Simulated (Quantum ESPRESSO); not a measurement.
## O K ELNES/XANES of TiZnO3 (R3c) from DFT

What does one-electron theory with a core hole give for the O K edge of TiZnO3 (R3c)?

Calculated with Quantum ESPRESSO 7.5; X-ray absorption near-edge structure, plane-wave PAW LDA, one-electron final states by a Lanczos continued fraction.

## Step 1: The structure

It takes space group R3c (No. 161, trigonal). Conventional cell: a = 5.142 Å, b = 5.142 Å, c = 13.952 Å, α = 90.00°, β = 90.00°, γ = 120.00°. Nearest to Zn lie 6 O at 2.03 to 2.28 Å. Nearest to Ti lie 6 O at 1.87 to 2.16 Å. Nearest to O lie 2 Ti at 1.87 to 2.16 Å and 2 Zn at 2.03 to 2.28 Å. Farther neighbours and most contacts between anions are not listed.

## Step 2: Ground state of the crystal

The ground state comes first: it tells whether the system has a gap, which decides how the excited electron is treated.

The PAW data sets are made with ld1.x, with reconstruction data.

File scf.in:

```
&control
   calculation='scf', prefix='x', pseudo_dir='../pp', outdir='tmp', tprnfor=.true.
/
&system
   ibrav=0, nat=10, ntyp=4, nbnd=52
   ecutwfc=52, ecutrho=560
   occupations='smearing', smearing='mv', degauss=0.015
/
&electrons
   conv_thr=1.0e-07, electron_maxstep=120
   mixing_beta=0.5
/
ATOMIC_SPECIES
Zn 1.0 Zn.lda-dn-kjpaw.UPF
Ti 1.0 Ti.lda-spn-kjpaw.UPF
O3 1.0 O.lda-n-kjpaw.UPF
O 1.0 O.lda-n-kjpaw.UPF
CELL_PARAMETERS angstrom
  2.57095593 1.48434210 4.65056689
  -2.57095593 1.48434210 4.65056689
  0.00000000 -2.96868420 4.65056689
ATOMIC_POSITIONS crystal
Zn   0.72030300 0.72030300 0.72030300
Zn   0.22030300 0.22030300 0.22030300
Ti   0.99898600 0.99898600 0.99898600
Ti   0.49898600 0.49898600 0.49898600
O3   0.27861800 0.89392800 0.63769600
O    0.63769600 0.27861800 0.89392800
O    0.89392800 0.63769600 0.27861800
O    0.39392800 0.77861800 0.13769600
O    0.13769600 0.39392800 0.77861800
O    0.77861800 0.13769600 0.39392800
K_POINTS automatic
6 6 6 0 0 0
```

Launch:

```bash
OMP_NUM_THREADS=1 mpirun --oversubscribe --bind-to none -np 4 pw.x -nk 4 -in scf.in > scf.out
```

The program printed:

```text
     [... banner and references ...]
G-vector sticks info
     --------------------

     Using Slab Decomposition

     bravais-lattice index     =            0
     lattice parameter (alat)  =      10.4262  a.u.
     unit-cell volume          =     718.5920 (a.u.)^3
     number of atoms/cell      =           10
     number of atomic types    =            4
     number of electrons       =        84.00
     number of Kohn-Sham states=           52
     kinetic-energy cutoff     =      52.0000  Ry
     charge density cutoff     =     560.0000  Ry
     scf convergence threshold =      1.0E-07
     mixing beta               =       0.5000
     number of iterations used =            8  plain     mixing
     Exchange-correlation= SLA  PZ   NOGX NOGC
                           (   1   1   0   0   0   0   0)

     celldm(1)=  10.426230  celldm(2)=   0.000000  celldm(3)=   0.000000
     celldm(4)=   0.000000  celldm(5)=   0.000000  celldm(6)=   0.000000

     crystal axes: (cart. coord. in units of alat)
               a(1) = (   0.465979   0.269033   0.842903 )
               a(2) = (  -0.465979   0.269033   0.842903 )
               a(3) = (   0.000000  -0.538066   0.842903 )

     reciprocal axes: (cart. coord. in units 2 pi/alat)
               b(1) = (  1.073010  0.619503  0.395459 )
               b(2) = ( -1.073010  0.619503  0.395459 )
               b(3) = (  0.000000 -1.239005  0.395459 )

     PseudoPot. #1 for Zn:     Pseudo is Projector augmented-wave + core cor, Zval = 12.0

     PseudoPot. #2 for Ti:     Pseudo is Projector augmented-wave + core cor, Zval = 12.0

     ../pp/O.lda-n-kjpaw.UPF
     Pseudo is Projector augmented-wave + core cor, Zval =  6.0
     Shape of augmentation charge: PSQ
     Using radial grid of 1095 points,  4 beta functions with:
                l(1) =   0
                l(2) =   0
                l(3) =   1
                l(4) =   1
     Q(r) pseudized with 0 coefficients

     ../pp/O.lda-n-kjpaw.UPF
     Pseudo is Projector augmented-wave + core cor, Zval =  6.0
     Shape of augmentation charge: PSQ
     Using radial grid of 1095 points,  4 beta functions with:
                l(1) =   0
                l(2) =   0
                l(3) =   1
                l(4) =   1
     Q(r) pseudized with 0 coefficients

     atomic species   valence    mass     pseudopotential
     Zn               12.00     1.00000     Zn( 1.00)
     Ti               12.00     1.00000     Ti( 1.00)
     O3                6.00     1.00000     O ( 1.00)
     O                 6.00     1.00000     O ( 1.00)

     No symmetry found

   Cartesian axes

     site n.     atom                  positions (alat units)
         1        Zn     tau(   1) = (   0.0000000   0.0000000   1.8214360  )
         2        Zn     tau(   2) = (   0.0000000  -0.0000000   0.5570820  )
         3        Ti     tau(   3) = (   0.0000000   0.0000000   2.5261440  )
         4        Ti     tau(   4) = (   0.0000000   0.0000000   1.2617900  )
         5        O3     tau(   5) = (  -0.2867214  -0.0276690   1.5258579  )
         6        O      tau(   6) = (   0.1673227  -0.2344736   1.5258579  )
         7        O      tau(   7) = (   0.1193987   0.2621425   1.5258579  )
         8        O      tau(   8) = (  -0.1792574   0.2413640   1.1044065  )
         9        O      tau(   9) = (  -0.1193987  -0.2759235   1.1044065  )
        10        O      tau(  10) = (   0.2986561   0.0345594   1.1044065  )

     number of k points=   112  Marzari-Vanderbilt smearing, width (Ry)=  0.0150

     Number of k-points >= 100: set verbosity='high' to print them.

     Dense  grid:   160819 G-vectors     FFT dimensions: (  80,  80,  80)

     Smooth grid:    36449 G-vectors     FFT dimensions: (  48,  48,  48)

     Initial potential from superposition of free atoms

     starting charge      83.9922, renormalised to      84.0000
     Starting wfcs are   62 randomized atomic wfcs
     Checking if some PAW data can be deallocated...

     per-process dynamical memory:   208.8 Mb

     Self-consistent Calculation

     iteration #  1     ecut=    52.00 Ry     beta= 0.50
     Davidson diagonalization with overlap
     ethr =  1.00E-02,  avg # of iterations =  2.0

     total energy              =   -1080.45066158 Ry
     estimated scf accuracy    <       3.45663791 Ry

     iteration #  2     ecut=    52.00 Ry     beta= 0.50
     Davidson diagonalization with overlap
     ethr =  4.12E-03,  avg # of iterations =  6.2

     total energy              =   -1078.74415832 Ry
     estimated scf accuracy    <      18.93930236 Ry

     iteration #  3     ecut=    52.00 Ry     beta= 0.50
     Davidson diagonalization with overlap
     ethr =  4.12E-03,  avg # of iterations =  2.1

     total energy              =   -1081.98987356 Ry
     estimated scf accuracy    <       0.59066859 Ry

     iteration #  4     ecut=    52.00 Ry     beta= 0.50
     Davidson diagonalization with overlap
     ethr =  7.03E-04,  avg # of iterations =  3.0

     total energy              =   -1081.98358607 Ry
     estimated scf accuracy    <       0.32640671 Ry

     iteration #  5     ecut=    52.00 Ry     beta= 0.50
     Davidson diagonalization with overlap
     ethr =  3.89E-04,  avg # of iterations =  2.0

     total energy              =   -1082.00333707 Ry
     estimated scf accuracy    <       0.03452411 Ry

[...]
c_bands:  1 eigenvalues not converged
[...]
c_bands:  1 eigenvalues not converged
     c_bands:  1 eigenvalues not converged
     c_bands:  1 eigenvalues not converged
     c_bands:  1 eigenvalues not converged
[...]
total energy              =   -1082.02096306 Ry
[...]
iteration # 11     ecut=    52.00 Ry     beta= 0.50
     Davidson diagonalization with overlap
     ethr =  6.27E-08,  avg # of iterations =  3.7

     total energy              =   -1082.02097583 Ry
     estimated scf accuracy    <       0.00000237 Ry

     iteration # 12     ecut=    52.00 Ry     beta= 0.50
     Davidson diagonalization with overlap
     ethr =  2.82E-09,  avg # of iterations =  6.3

     total energy              =   -1082.02097792 Ry
     estimated scf accuracy    <       0.00000065 Ry

     iteration # 13     ecut=    52.00 Ry     beta= 0.50
     Davidson diagonalization with overlap
     ethr =  7.71E-10,  avg # of iterations =  2.1

     End of self-consistent calculation

     Number of k-points >= 100: set verbosity='high' to print the bands.

     the Fermi energy is     9.7022 ev

!    total energy              =   -1082.02097802 Ry
     total all-electron energy =    -11480.113753 Ry
     estimated scf accuracy    <       0.00000003 Ry
     smearing contrib. (-TS)   =      -0.00000000 Ry
     internal energy E=F+TS    =   -1082.02097802 Ry

     The total energy is F=E-TS. E is the sum of the following terms:
     one-electron contribution =    -244.81692887 Ry
     hartree contribution      =     190.72886618 Ry
     xc contribution           =    -173.51607913 Ry
     ewald contribution        =    -496.81950465 Ry
     one-center paw contrib.   =    -357.59733155 Ry

     convergence has been achieved in  13 iterations

     Forces acting on atoms (cartesian axes, Ry/au):

     atom    1 type  1   force =    -0.00002580    0.00000368   -0.00235128
     atom    2 type  1   force =     0.00002104   -0.00002503   -0.00232391
     atom    3 type  2   force =     0.00000325    0.00000829   -0.00386509
     atom    4 type  2   force =     0.00000065    0.00001011   -0.00386929
     atom    5 type  3   force =    -0.00207835   -0.00116972    0.00206335
     atom    6 type  4   force =     0.00202944   -0.00122903    0.00206636
     atom    7 type  4   force =     0.00004548    0.00239487    0.00206805
     atom    8 type  4   force =     0.00209668   -0.00117308    0.00206951
     atom    9 type  4   force =    -0.00004458    0.00240670    0.00207166
     atom   10 type  4   force =    -0.00204782   -0.00122679    0.00207065

     Total force =     0.010041     Total SCF correction =     0.000214

     XML data file, charge density, pseudopotentials, collected wavefunctions

=------------------------------------------------------------------------------=
   JOB DONE.
=------------------------------------------------------------------------------=
```

Elapsed: 2.1 min, on 4 MPI ranks of AMD EPYC 9R45, shared host; peak memory 0.38 GiB; 8.3 min of CPU time.

Absorbing atoms carry a label of their own (element plus a letter or digit), as the spectrum program needs them as separate species.

The mesh shows a gap of 2.84 eV, so the hole is first treated in a charged cell, without the excited electron.

## Step 3: Spectrum without a core hole, O atom 5

Without a hole the spectrum is the empty density of states of the right symmetry on the absorber, weighted by matrix elements. It needs only the small cell and serves as the baseline.

The absorber has 1 Ti at 1.87 Å, 1 Zn at 2.03 Å, 1 Ti at 2.16 Å and 1 Zn at 2.28 Å (4-fold, site symmetry 1).

File xspectra.in:

```
&input_xspectra
   calculation='xanes_dipole', edge='K'
   prefix='x', outdir='tmp', xiabs=3, xe0=9.5267
   xonly_plot=.false., x_save_file='xanes.sav'
   xniter=3000, xcheck_conv=20, xerror=0.005
   xcoordcrys=.false., xepsilon(1)=1, xepsilon(2)=0, xepsilon(3)=0
/
&plot
   xnepoint=413, xemin=-10, xemax=45, terminator=.true., cut_occ_states=.true.
   xgamma=0.4
/
&pseudos
   filecore='../O.wfc'
/
&cut_occ
   cut_desmooth=0.1, cut_stepl=0.05, cut_stepu=0.05, cut_ierror=1e-5
/
5 5 5 0 0 0
```

Launch:

```bash
OMP_NUM_THREADS=1 mpirun --oversubscribe --bind-to none -np 4 xspectra.x -nk 4 -in xspectra.in > xspectra.out
```

The program printed:

```text
     [... banner and references ...]
Reading input_file

     calculation: xanes_dipole

     xepsilon  [cartesian coordinates]:   1.000000   0.000000   0.000000

     xonly_plot: FALSE
        => complete calculation: Lanczos + spectrum plot

     filecore (core-wavefunction file): ../O.wfc

     main plot parameters:
        cut_occ_states: TRUE
        gamma_mode:  constant
        -> using xgamma [eV]:  0.40
        xemin [eV]: -10.00
        xemax [eV]:  45.00
        xnepoint:  413
        xe0 [eV]:   9.526700 (energy zero read in input file)

[...]
Results of STEP 1 successfully written in x_save_file
     x_save_file name:
     ->  xanes.sav
     x_save_file version:  2

     ... End STEP 1 ...

     ... Begin STEP 2 ...

     The spectrum is calculated using the following parameters:
        xe0 [eV]:    9.5267
        the occupied states are elimintate from the spectrum
        xemin [eV]: -10.00
        xemax [eV]:  45.00
        xnepoint:  413
        constant broadening parameter [eV]:    0.400
        Core level energy [eV]:  -543.1
         (from electron binding energy of neutral atoms in X-ray data booklet)

     Cross-section successfully written in xanes.dat

     ... End STEP 2 ...

                                END JOB XSpectra
```

It took 2.3 min on 4 MPI ranks; peak memory 0.24 GiB.

The O K spectrum, O atom 5, no core hole (energy from the lowest empty level; intensity scaled to a mean of 1 over the first 20 eV; the points at xe0, where the cut of filled states can leave a spike, are interpolated; polarised curves are means over the symmetry-equivalent atoms):

```
E (eV)  isotropic  ε ⊥ c  ε ∥ c
  -2.0       0.08   0.07   0.09
  -1.0       0.17   0.15   0.21
   0.0       0.82   0.68   1.11
   1.0       1.21   1.14   1.35
   2.0       0.75   0.76   0.72
   3.0       1.43   1.45   1.39
   4.0       2.03   2.19   1.70
   5.0       0.74   0.81   0.59
   6.0       0.79   0.76   0.86
   7.0       0.97   0.95   1.02
   8.0       1.02   1.06   0.95
   9.0       1.60   1.58   1.64
  10.0       0.74   0.77   0.70
  11.0       1.11   1.18   0.98
  12.0       1.52   1.38   1.81
  13.0       1.35   1.16   1.72
  14.0       0.91   0.93   0.89
  15.0       0.71   0.76   0.61
  16.0       0.78   0.90   0.54
  17.0       0.70   0.81   0.48
  18.0       0.60   0.71   0.37
  19.0       0.36   0.40   0.28
  20.0       0.34   0.35   0.31
  21.0       0.42   0.41   0.44
  22.0       0.53   0.47   0.65
  23.0       0.54   0.50   0.64
  24.0       0.59   0.59   0.59
  25.0       0.58   0.58   0.57
  26.0       0.64   0.64   0.66
  27.0       0.68   0.64   0.78
  28.0       0.57   0.59   0.55
  29.0       0.58   0.63   0.48
  30.0       0.61   0.66   0.51
  31.0       0.66   0.69   0.60
  32.0       0.71   0.71   0.72
```

Main maxima below 24 eV (height): 0.7 eV (1.45), 3.9 eV (2.05), 6.6 eV (1.02), 9.0 eV (1.60), 12.5 eV (1.61) and 16.1 eV (0.78). A K edge sees empty p states; the first features are O p mixed into the empty d states of the Ti neighbours, and the broad ones above probably into the cations' higher empty bands. Ti is d⁰ and octahedral here, so the pair, 3.2 eV apart, is its t₂g and e_g bands.

## Step 4: Another broadening

The final state's lifetime shortens with energy, so measured features broaden above the edge; the saved Lanczos coefficients are redrawn with a width that grows.

File xspectra_plot.in:

```
&input_xspectra
   calculation='xanes_dipole', edge='K'
   prefix='x', outdir='tmp', xiabs=3, xe0=9.5267
   xonly_plot=.true., x_save_file='xanes.sav'
   xniter=3000, xcheck_conv=20, xerror=0.005
   xcoordcrys=.false., xepsilon(1)=1, xepsilon(2)=0, xepsilon(3)=0
/
&plot
   xnepoint=413, xemin=-10, xemax=45, terminator=.true., cut_occ_states=.true.
   gamma_mode='variable', gamma_energy(1)=4, gamma_energy(2)=25, gamma_value(1)=0.3, gamma_value(2)=2.5
/
&pseudos
   filecore='../O.wfc'
/
&cut_occ
   cut_desmooth=0.1, cut_stepl=0.05, cut_stepu=0.05, cut_ierror=1e-5
/
5 5 5 0 0 0
```

Launch:

```bash
OMP_NUM_THREADS=1 xspectra.x -in xspectra_plot.in > xspectra_plot.out
```

The program printed:

```text
     [... banner and references ...]
Reading input_file
     -------------------------------------------------------------------------

     calculation: xanes_dipole

     xonly_plot: TRUE
        => only the spectrum plot

     main plot parameters:
        cut_occ_states: TRUE
        gamma_mode:  variable
        -> first, constant up to point ( 4.00, 0.30) [eV]
        -> then, linear up to point (25.00, 2.50) [eV]
        -> finally, constant up to xemax
        xemin [eV]: -10.00
        xemax [eV]:  45.00
        xnepoint:  413
[...]
xemin [eV]: -10.00
        xemax [eV]:  45.00
        xnepoint:  413
        energy-dependent broadening parameter:
         -> first, constant up to point ( 4.00, 0.30) [eV]
         -> then, linear up to point (25.00, 2.50) [eV]
         -> finally, constant up to xemax
        Core level energy [eV]:  -543.1
         (from electron binding energy of neutral atoms in X-ray data booklet)

     Cross-section successfully written in xanes.dat

     -------------------------------------------------------------------------
                                END JOB XSpectra
     -------------------------------------------------------------------------
[key lines of the parts left out:]
Fermi level [eV]:   8.1063
```

The job ended after 6.2 s (1 MPI rank; peak memory 0.05 GiB).

With a Lorentzian half width 0.3 eV up to 4 eV, rising linearly to 2.5 eV at 25 eV (counted from xe0, 1.4 eV below the zero used here), the maxima are 0.7 eV (1.66), 3.9 eV (2.01), 8.9 eV (1.23) and 12.1 eV (1.21).

## Step 5: Cell without a hole, the energy reference

The photon energy needs a difference of total energies, so the cell and mesh of the coming hole run are first run without a hole.

File scf.in:

```
&control
   calculation='scf', prefix='x', pseudo_dir='../pp', outdir='tmp', tprnfor=.true.
/
&system
   ibrav=0, nat=10, ntyp=3, nbnd=46
   ecutwfc=52, ecutrho=560
   occupations='fixed'
/
&electrons
   conv_thr=1.0e-07, electron_maxstep=120
   mixing_beta=0.5
/
ATOMIC_SPECIES
Zn 1.0 Zn.lda-dn-kjpaw.UPF
Ti 1.0 Ti.lda-spn-kjpaw.UPF
O 1.0 O.lda-n-kjpaw.UPF
CELL_PARAMETERS angstrom
  -2.57095593 4.45302630 0.00000000
  2.57095593 4.45302630 0.00000000
  -2.57095593 -1.48434210 -4.65056689
ATOMIC_POSITIONS crystal
Zn   0.72030300 0.55939400 0.83909100
Zn   0.22030300 0.55939400 0.33909100
Ti   0.99898600 0.00202800 0.00304200
Ti   0.49898600 0.00202800 0.50304200
O    0.89392800 0.46837600 0.18975800
O    0.27861800 0.82745400 0.18975800
O    0.63769600 0.08368600 0.18975800
O    0.77861800 0.08368600 0.68975800
O    0.39392800 0.82745400 0.68975800
O    0.13769600 0.46837600 0.68975800
K_POINTS automatic
5 5 5 0 0 0
```

Launch:

```bash
OMP_NUM_THREADS=1 mpirun --oversubscribe --bind-to none -np 4 pw.x -nk 4 -in scf.in > scf.out
```

The program printed:

```text
     [... banner and references ...]
[banner, memory and clock lines left out]
using ibrav=0 with symmetry is DISCOURAGED, use correct ibrav instead

     G-vector sticks info

     bravais-lattice index     =            0
     lattice parameter (alat)  =       9.7168  a.u.
     unit-cell volume          =     718.5920 (a.u.)^3
     number of atoms/cell      =           10
     number of atomic types    =            3
     number of electrons       =        84.00
[...]
Forces acting on atoms (cartesian axes, Ry/au):

     atom    1 type  1   force =     0.00000000    0.00000000   -0.00227095
     atom    2 type  1   force =     0.00000000    0.00000000   -0.00227095
     atom    3 type  2   force =     0.00000000    0.00000000   -0.00394860
[...]
atom    9 type  3   force =    -0.00007855    0.00238331    0.00207318
     atom   10 type  3   force =    -0.00202473   -0.00125968    0.00207318

     Total force =     0.010070     Total SCF correction =     0.000137

     XML data file, charge density, pseudopotentials, collected wavefunctions
[key lines of the parts left out:]
!    total energy              =   -1082.02097052 Ry
convergence has been achieved in  16 iterations
```

Elapsed: 39 s, on 4 MPI ranks; peak memory 0.3 GiB.

Reference energy: -156194.905 eV with the cores included.

(Continued in part 2 of 5.)

[Banner, clock and machine lines of the logs are left out without a mark of their own.]

[Logs are printed without paths, hosts, clocks, repeated set-up lines and the standing remarks that a program may print on its own settings, such as how far it seeks lower states.]

[Hosts, paths, dates, database ids (printed as entryN), source tags and the programs' standing remarks are cut or masked in the printed files.]

[Lists of maxima count a maximum above −3 eV only where it reaches 4 % of the highest in the window and stands out from its surroundings by 2 % of it (1.5 % where it reaches 55 %); shoulders and weaker maxima are passed over, and of the rest the first, up to two pre-edge ones and the few strongest are named.]
